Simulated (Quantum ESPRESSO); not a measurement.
**Energy-loss spectra of AlP at finite momentum**

What would EELS show for AlP at finite q? The cell comes from an older database entry, whose edges can differ from later determinations, mostly by under a per cent.

Main program and level: Quantum ESPRESSO 7.5; DFT, PBE, plane waves with norm-conserving potentials (PseudoDojo), scalar-relativistic, Liouville-Lanczos linear response at finite momentum transfer.

This is a report of a sequence of runs, with most program output left out.

The database entry behind the starting cell differs from later determinations by our own check (0.1 to 0.3 % short, probably kX units), so it need not match the best structure at ambient conditions.

**1. The starting structure**

It takes space group F-43m (No. 216, cubic). The conventional cell has a = 5.451 Å, b = 5.451 Å, c = 5.451 Å, α = 90.00°, β = 90.00°, γ = 90.00°. P has 4 Al at 2.36 Å nearest. Al has 4 P at 2.36 Å nearest. Farther neighbours are not listed.

**2. Ground state**

The self-consistent density comes first; it also tells whether there is a gap, which decides the occupations and the need for a Drude term.

This step: DFT, PBE, plane waves with norm-conserving potentials (PseudoDojo), scalar-relativistic, ground state (Quantum ESPRESSO 7.5).

scf.in reads:

```
&control
  calculation = 'scf'
  prefix = 'x'
  outdir = './tmp'
  pseudo_dir = './'
  verbosity = 'high'
/
&system
  ibrav = 0
  nat = 2
  ntyp = 2
  ecutwfc = 70
  occupations = 'smearing'
  smearing = 'fd'
  degauss = 0.003675
  nbnd = 8
/
&electrons
  conv_thr = 1e-09
  electron_maxstep = 100
/
ATOMIC_SPECIES
  P 1.0 P.upf
  Al 1.0 Al.upf
CELL_PARAMETERS angstrom
  0.000000000000 2.725500000000 2.725500000000
  2.725500000000 0.000000000000 2.725500000000
  2.725500000000 2.725500000000 0.000000000000
ATOMIC_POSITIONS crystal
  P 0.750000000000 0.750000000000 0.750000000000
  Al 0.000000000000 0.000000000000 0.000000000000
K_POINTS automatic
  7 7 7 0 0 0
```

Started as:

```
mpirun -n 4 pw.x -nk 4 -in scf.in
```

Run time: 1.9 s. Hardware: 4 MPI ranks of Arm Neoverse V2, shared host; peak memory 0.06 GiB.

Numbers from this step:

| Property | Result |
| --- | --- |
| total energy | -18.58 Ry |
| gap on the k-mesh | 1.695 eV |
| direct gap on the mesh | 3.326 eV |

There is a gap, 1.69 eV on this mesh (points off the mesh can give less).

**3. Ground state with the final occupations**

The ground state once more, with the occupations that the first run showed to fit.

Changes to scf.in since step 2:

```diff
@@ -12,6 +12,3 @@
   ecutwfc = 70
-  occupations = 'smearing'
-  smearing = 'fd'
-  degauss = 0.003675
-  nbnd = 8
+  occupations = 'fixed'
 /
```

Started as:

```
mpirun -n 4 pw.x -nk 4 -in scf.in
```

Run time: 2.5 s. Hardware: 4 MPI ranks; peak memory 0.06 GiB.

**4. Loss function, TDDFT**

At finite momentum transfer the loss function −Im 1/ε shows plasmons and single-particle transitions.

This step: DFT, PBE, plane waves with norm-conserving potentials (PseudoDojo), scalar-relativistic, Liouville-Lanczos linear response at finite momentum transfer (Quantum ESPRESSO 7.5).

eels.in reads:

```
&lr_input
  prefix = 'x'
  outdir = './tmp'
  restart = .false.
/
&lr_control
  calculator = 'lanczos'
  itermax = 300
  q1 = 0.18404
  q2 = 0.0
  q3 = 0.0
  approximation = 'TDDFT'
  pseudo_hermitian = .true.
/
```

spectrum.in reads:

```
&lr_input
  prefix = 'x'
  outdir = './tmp'
  eels = .true.
  itermax0 = 300
  itermax = 20000
  extrapolation = 'osc'
  epsil = 0.02205
  units = 1
  start = 0.0
  end = 40
  increment = 0.08
/
```

Started as:

```
mpirun -n 4 turbo_eels.x -nk 4 -in eels.in
turbo_spectrum.x -in spectrum.in
```

The job ended after 76 s (4 MPI ranks; peak memory 0.11 GiB).

Read-outs, printed or worked out from the files:

| Quantity | Value |
| --- | --- |
| f-sum rule violated by | 13.1 % |
| centre of weight of the strongest loss peak in the window | 17.09 eV |

|q| = 0.30 Å⁻¹. The momentum lies along (1.00, 0.00, 0.00); sum at mesh points, not converged in k. The loss function −Im 1/ε(q,E), q = 0.30 Å⁻¹ by energy loss; read off at these points:

energy loss (eV), loss function −Im 1/ε(q,E), q = 0.30 Å⁻¹ and a bar:
```
      0.0       0.00 
      1.0       0.00 
      2.0       0.01 
      3.0       0.01 
      4.0       0.01 
      5.0       0.03 
      6.0       0.07 #
      7.0       0.11 #
      8.0       0.16 #
      9.0       0.21 ##
     10.0       0.30 ###
     11.0       0.42 ####
     12.0       0.62 ######
     13.0       0.91 ########
     14.0       1.34 ############
     15.0       1.94 ##################
     16.0       2.66 #########################
     17.0       3.20 ##############################
     17.2       3.22 ##############################
     18.0       2.93 ###########################
     19.0       2.02 ###################
     20.0       1.26 ############
     21.0       0.81 ########
     22.0       0.57 #####
     23.0       0.43 ####
     24.0       0.34 ###
     25.0       0.27 ##
     26.0       0.21 ##
     27.0       0.16 #
     28.0       0.12 #
     29.0       0.08 #
     30.0       0.06 #
     31.0       0.04 
     32.0       0.03 
     33.0       0.03 
     34.0       0.02 
     35.0       0.02 
     36.0       0.02 
     37.0       0.02 
     38.0       0.02 
     39.0       0.02 
     40.0       0.02
```

The loss function −Im 1/ε(q,E), q = 0.30 Å⁻¹ has its highest peak at 17.2 eV.

**5. Loss function, RPA**

Changes to eels.in since step 4:

```diff
@@ -11,3 +11,3 @@
   q3 = 0.0
-  approximation = 'TDDFT'
+  approximation = 'RPA_with_CLFE'
   pseudo_hermitian = .true.
```

spectrum.in is that of step 4.

It took 75 s on 4 MPI ranks; peak memory 0.12 GiB.

Numbers from this step:

```
f-sum rule violated by                                    : 13.73 %
centre of weight of the strongest loss peak in the window : 17.01 eV
```

|q| = 0.30 Å⁻¹. The momentum lies along (1.00, 0.00, 0.00); sum at mesh points, not converged in k. Loss function −Im 1/ε(q,E), q = 0.30 Å⁻¹ against energy loss; read off at these points:

```
energy loss (eV)  loss function −Im 1/ε(q,E), q = 0.30 Å⁻¹
             0.0                                         0
             1.0                                   0.00238
             2.0                                   0.00500
             3.0                                   0.00829
             4.0                                    0.0134
             5.0                                    0.0322
             6.0                                    0.0754
             7.0                                     0.115
             8.0                                     0.161
             9.0                                     0.222
            10.0                                     0.309
            11.0                                     0.440
            12.0                                     0.640
            13.0                                     0.945
            14.0                                      1.38
            15.0                                      1.92
            16.0                                      2.47
            17.0                                      2.78
            17.1                                      2.78
            18.0                                      2.57
            19.0                                      1.94
            20.0                                      1.31
            21.0                                     0.880
            22.0                                     0.625
            23.0                                     0.475
            24.0                                     0.382
            25.0                                     0.317
            26.0                                     0.263
            27.0                                     0.210
            28.0                                     0.159
            29.0                                     0.115
            30.0                                    0.0818
            31.0                                    0.0586
            32.0                                    0.0431
            33.0                                    0.0330
            34.0                                    0.0264
            35.0                                    0.0223
            36.0                                    0.0199
            37.0                                    0.0188
            38.0                                    0.0187
            39.0                                    0.0192
            40.0                                    0.0202
```

The centre of weight of the strongest loss peak goes from 17.1 to 17.0 eV, at about the same cost.

**6. Outcome**

```yaml
centre_of_weight_of_the_strongest_loss_peak_in_the_window: 17.1 eV
centre_of_weight_of_the_strongest_loss_peak_in_the_window: 17.0 eV
```

In words: The centre of weight of the loss peak changes by under 1 % in “loss function, RPA”. At q = 0.30 Å⁻¹ the loss function has distinct maxima near 17.2 eV. Heights and fine structure depend on the k-mesh and the broadening typed, and on the length of the Lanczos chain. The window ends at 40 eV, and stronger loss can lie above it. Excitons are missing, and the PBE gap shifts the onset of loss.

[Machine, clock, banner and «Message from routine» lines are left out of the logs.]

[Logs are printed without paths, hosts, clocks, repeated set-up lines and the standing remarks that a program may print on its own settings, such as how far it seeks lower states.]

[Hosts, paths, dates, database ids (printed as entryN), source tags and the programs' standing remarks are cut or masked in the printed files.]
